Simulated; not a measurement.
# Surface energy of W(110) and the energy of a 13-layer slab from slabs of 4, 8 and 10 layers

Whether a metal film spreads over a tungsten crystal or gathers into islands depends on the surface energy of the tungsten. A calculation obtains that energy from slabs, as a few eV left over from totals of tens of thousands. The question here is what three unrelaxed W(110) slabs give for the energy of a bulk-like layer and for the surface energy, what energy they predict for 13 layers, and what goes wrong if the bulk energy is taken from a separate run.

All the energies are computed, with plane waves and the PBE functional. The starting structure of one or more of the runs came from the Crystallography Open Database.

| quantity | symbol | value | unit | origin |
| --- | --- | --- | --- | --- |
| total energy of the slab of 4 layers, one atom a layer | $E_{4}$ | −41536.3997 | eV | computed [1] |
| total energy of the slab of 8 layers, one atom a layer | $E_{8}$ | −83075.6568 | eV | computed [1] |
| total energy of the slab of 10 layers, one atom a layer | $E_{10}$ | −1.038452895×10⁵ | eV | computed [1] |
| area of the surface cell | $A$ | 7.061 | Å² | from the cell, at the measured lattice constant |
| round value near the energy a layer, taken off to keep the numbers small | $\varepsilon_0$ | −10384.81 | eV | chosen origin |
| energy an atom of bulk W, separate run at its relaxed volume | $\varepsilon'$ | −10384.8225 | eV | computed [2] |

[1] Computed: unnamed code, plane-wave DFT, PBE, built-in PAW.

[2] Computed: unnamed code, plane-wave PAW DFT, PBE; relaxation of a reference phase for chemical potentials.

Constants: 16.0218 J/m² per eV/Å².

## A student's solution, containing a mistake

"I subtracted $N\varepsilon_0$ from each slab energy and fitted a straight line against $N$ with the regression key of my calculator. The slope is $-0.00487$ eV a layer and the intercept is 2.860 eV. The intercept is what remains when there is no bulk, so it is the energy of the surface. Dividing by the area of the cell,

$$\gamma=\frac{2.860}{7.061}\times16.0218=6.49\ \text{J/m}^2."$$

## Tutor's comments: a slab has two faces

The fit is right, but the last division is wrong. Cutting a slab out of a crystal exposes a top and a bottom, each of area $A$, and the intercept pays for both. The student has charged it all to one.

The thinner slabs of the series, which the fit doesn't use, could have given the warning.

Slab energies: the other members of the series, which the estimate doesn't use (computed: unnamed code, plane-wave DFT, PBE, built-in PAW):

| layers | E − Nε₀ (eV) |
| --- | --- |
| 1 | 3.228 |
| 2 | 2.790 |
| 3 | 2.931 |
| 5 | 2.858 |
| 6 | 2.833 |

A single isolated layer lies only 3.228 eV above $\varepsilon_0$, and it too has two faces. At the student's value two faces would cost nearly 6 eV. Interaction between the faces alters the energy of so thin a slab, but here it would have to remove almost half of it.

## Why the energy grows linearly

Let $\varepsilon$ be the energy of an atom deep inside the slab. With one atom a layer, the energy in excess of $N\varepsilon$ belongs to the faces, which are equivalent by symmetry:

$$E(N)=2A\gamma+N\varepsilon .$$

The approximation is that $\gamma$ doesn't depend on $N$, so the faces must be too far apart to feel each other. The slabs must also share one lattice constant and one set of numerical settings. Each added layer then adds $\varepsilon$. Taking off a round multiple $N\varepsilon_0$ keeps the significant digits:

$$y_N=E(N)-N\varepsilon_0=2A\gamma+N(\varepsilon-\varepsilon_0).$$

The slope $s$ of $y_N$ is $\varepsilon-\varepsilon_0$, and its intercept is $2A\gamma$.

## The line through three slabs

The reduced energies are

$$y_4=-41536.3997+4\times10384.81=2.8403\ \text{eV},$$
$$y_8=-83075.6568+8\times10384.81=2.8232\ \text{eV},$$
$$y_{10}=-103845.2895+10\times10384.81=2.8105\ \text{eV}.$$

The means and the sum of squared deviations are

$$\bar N=\frac{4+8+10}{3}=7.3333,\qquad \bar y=\frac{2.8403+2.8232+2.8105}{3}=2.8247\ \text{eV},$$
$$S_{NN}=(4-7.3333)^2+(8-7.3333)^2+(10-7.3333)^2=18.667 .$$

The least-squares slope is $s=\sum_i(N_i-\bar N)(y_i-\bar y)/S_{NN}$. The slabs of 4 and 8 layers together contribute $-0.05300$ eV to the sum, and the slab of 10 layers contributes $-0.03787$ eV:

$$s=\frac{-0.05300-0.03787}{18.667}=-0.00487\ \text{eV}.$$

The energy of a bulk-like layer follows:

$$\varepsilon=-10384.81-0.00487=-10384.8149\ \text{eV}.$$

The line passes through the point of means, so its intercept is

$$2A\gamma=2.8247-7.3333\times(-0.00487)=2.860\ \text{eV},$$

and, shared between two faces,

$$\gamma=\frac{2.860}{2\times7.061}\times16.0218=3.24\ \text{J/m}^2 .$$

For 13 layers the line predicts

$$y_{13}=2.860+13\times(-0.00487)=2.797\ \text{eV}.$$

## How thick is thick enough

Up to six layers the tabulated energies alternate: slabs with an odd number of layers lie above their even neighbours, by an amount that shrinks with thickness. The five-layer slab still lies about 20 meV above the fitted line, while the six-layer slab lies almost on it.

The four-layer slab is therefore a doubtful member of the fit, and as the end point it has a long lever. If its energy were 10 meV too low, the slope would be too high by about 2 meV a layer, $y_{13}$ too high by about 7 meV, and $\gamma$ too low by about 0.02 J/m².

The numerical settings aren't quite equal either. Along the surface normal, the density grid is finer for the slab of 4 layers than for those of 8, 10 and 13. Every slab run also gave a warning that the exchange-correlation potential is rough where the density is thin, as it is towards the vacuum. What either does to the energies isn't tested here.

## A bulk energy from another run

With an outside value $\varepsilon'$ in place of the slope, the estimate becomes

$$\gamma'(N)=\frac{E(N)-N\varepsilon'}{2A}=\gamma+\frac{N(\varepsilon-\varepsilon')}{2A}.$$

The mismatch is multiplied by the number of layers. Here it is

$$\varepsilon-\varepsilon'=\left(-10384.8149+10384.8225\right)\times1000=7.6\ \text{meV}.$$

The slab of 10 layers then gives

$$\gamma'=\frac{-103845.2895+10\times10384.8225}{2\times7.061}\times16.0218=\frac{2.936}{2\times7.061}\times16.0218=3.33\ \text{J/m}^2,$$

and, if the fitted slope holds, every further layer adds

$$\frac{d\gamma'}{dN}=\frac{7.6/1000}{2\times7.061}\times16.0218=0.0086\ \text{J/m}^2 .$$

As long as there is a mismatch, thicker slabs, which ought to improve the result, carry it further off.

The separate run used the relaxed lattice constant, the slabs the measured one. Strain can only raise the energy above its minimum, which agrees with the sign found. The k mesh and the smearing also differ, and the fitted slope has an error of its own. The energies along the relaxation, which bear on the share of the strain, are left out here, so the 7.6 meV isn't divided among these causes. The cure is a bulk run matched to the slabs in lattice constant and settings, or the slope, provided that it no longer changes with thickness.

| step | symbol | value | unit |
| --- | --- | --- | --- |
| energy of 4 layers less 4 ε₀ | $y_{4}$ | 2.8403 | eV |
| energy of 8 layers less 8 ε₀ | $y_{8}$ | 2.8232 | eV |
| energy of 10 layers less 10 ε₀ | $y_{10}$ | 2.8105 | eV |
| mean number of layers | $\bar N$ | 7.3333 | – |
| mean of y | $\bar y$ | 2.8247 | eV |
| sum of squared deviations of N | $S_{NN}$ | 18.667 | – |
| slope of y against N | $s$ | −0.00487 | eV |
| energy of a bulk-like layer | $\varepsilon$ | −10384.8149 | eV |
| intercept: energy of the two faces | $2A\gamma$ | 2.860 | eV |
| surface energy | $\gamma$ | 3.24 | J/m² |
| predicted energy of 13 layers less 13 ε₀ | $y_{13}$ | 2.797 | eV |
| slope less separate bulk energy | $\varepsilon - \varepsilon'$ | 7.6 | meV |
| estimate from the slab of 10 layers with the separate bulk energy | $\gamma'$ | 3.33 | J/m² |
| drift of that estimate an added layer | $d\gamma'/dN$ | 0.0086 | J/m² |

## The 13-layer slab as a test

| quantity | model | reference value | unit | model less reference |
| --- | --- | --- | --- | --- |
| energy of the 13-layer slab less 13 ε₀ | 2.797 | 2.789 (a) | eV | +0.0080 |
| surface energy | 3.24 | 3.27 (b) | J/m² | −0.030 (−0.9 %) |

(a) Full calculation, as in [1].

(b) Full calculation at the same level: line through the slabs of 10 and 13 layers.

The prediction for 13 layers is 8 meV above the directly computed energy. That is a small miss, but a larger one than the even slabs show: those of 4, 6, 8 and 10 layers all lie within about 2 meV of the line, though three of them were used to fit it. The alternation doesn't explain the miss either, since up to six layers it puts the odd slabs above their even neighbours, and this one lies below the line.

The energies bend away from a straight line. From 4 to 8 layers $y_N$ falls by (2.8403 − 2.8232)/4 = 0.0043 eV a layer, from 8 to 10 by (2.8232 − 2.8105)/2 = 0.0064 eV, and from 10 to 13 faster still. A line through the thinner slabs therefore comes out too high at 13 layers, and its slope, and with it $\varepsilon$, is uncertain by about 2 meV or more. Whether the slabs are still too thin, or the uneven grid and the rough potential play a part, can't be told from these runs.

The surface energies are not a second, independent test. The reference line shares the 10-layer slab with the fit, and it is carried back ten layers from two points only three layers apart. An 8 meV shift at 13 layers therefore moves its intercept by about three times as much, which accounts for the whole 0.03 J/m². The reference value is no firmer than the estimate, and while the slope keeps changing neither is settled.

The steeper slope also alters the drift found with the separate bulk energy. Between 10 and 13 layers the mismatch is smaller than the fitted line makes it, and $\gamma'$ grows by less than 0.0086 J/m² a layer. It still grows, so the warning against an unmatched bulk energy stands.

Both sides of the comparison use PBE, so it tests the linear law and the numerical noise, not the functional.

## Using the value for film growth

A film tends to spread over W(110) when the surface energy of the tungsten exceeds the sum of the film's own surface energy and the energy of the interface. Unless the balance is close, the 0.03 J/m² between the two lines hardly matters, though it sets no upper limit to the error of either. Relaxing the slabs would lower $\gamma$ by perhaps a per cent or two on this close-packed face. The functional is the larger doubt, since PBE is known to give surface energies of metals too low.

For a film metal with a much lower surface energy than tungsten, the decision can bear an error of a tenth or more in $\gamma$. For another refractory metal the two sides may nearly balance, and an error of a few per cent can reverse the answer. All three energies should then come from the same functional, so that part of its error cancels, and each from slabs with their own matched bulk energy. With the separate bulk run used here, merely choosing a thicker slab could tip a close case.

Measured cost of this study's runs, whether or not they are used above (PBE, W, cutoff 420 eV), on shared hosts:

| run | atoms | k-mesh | hardware | wall time |
| --- | --- | --- | --- | --- |
| cell relaxation | 1 | 17×17×17 | 1 thread of Intel Xeon at 2.80GHz (Skylake/Cascade Lake) | 11 s |
| SCF | 1 | 16×16×1 | 2 threads of Arm Neoverse N1 | 15 s |
| SCF | 2 | 16×16×1 | 2 threads of Arm Neoverse N1 | 29 s |
| SCF | 3 | 16×16×1 | 2 threads of Arm Neoverse N1 | 47 s |
| SCF | 4 | 16×16×1 | 2 threads of Arm Neoverse N1 | 65 s |
| SCF | 5 | 16×16×1 | 2 threads of Arm Neoverse N1 | 92 s |
| SCF | 6 | 16×16×1 | 2 threads of Arm Neoverse N1 | 1.9 min |
| SCF | 8 | 16×16×1 | 2 threads of Arm Neoverse N1 | 2.8 min |
| SCF | 10 | 16×16×1 | 2 threads of Arm Neoverse N1 | 5.2 min |
| SCF | 13 | 16×16×1 | 2 threads of Arm Neoverse N1 | 7.8 min |
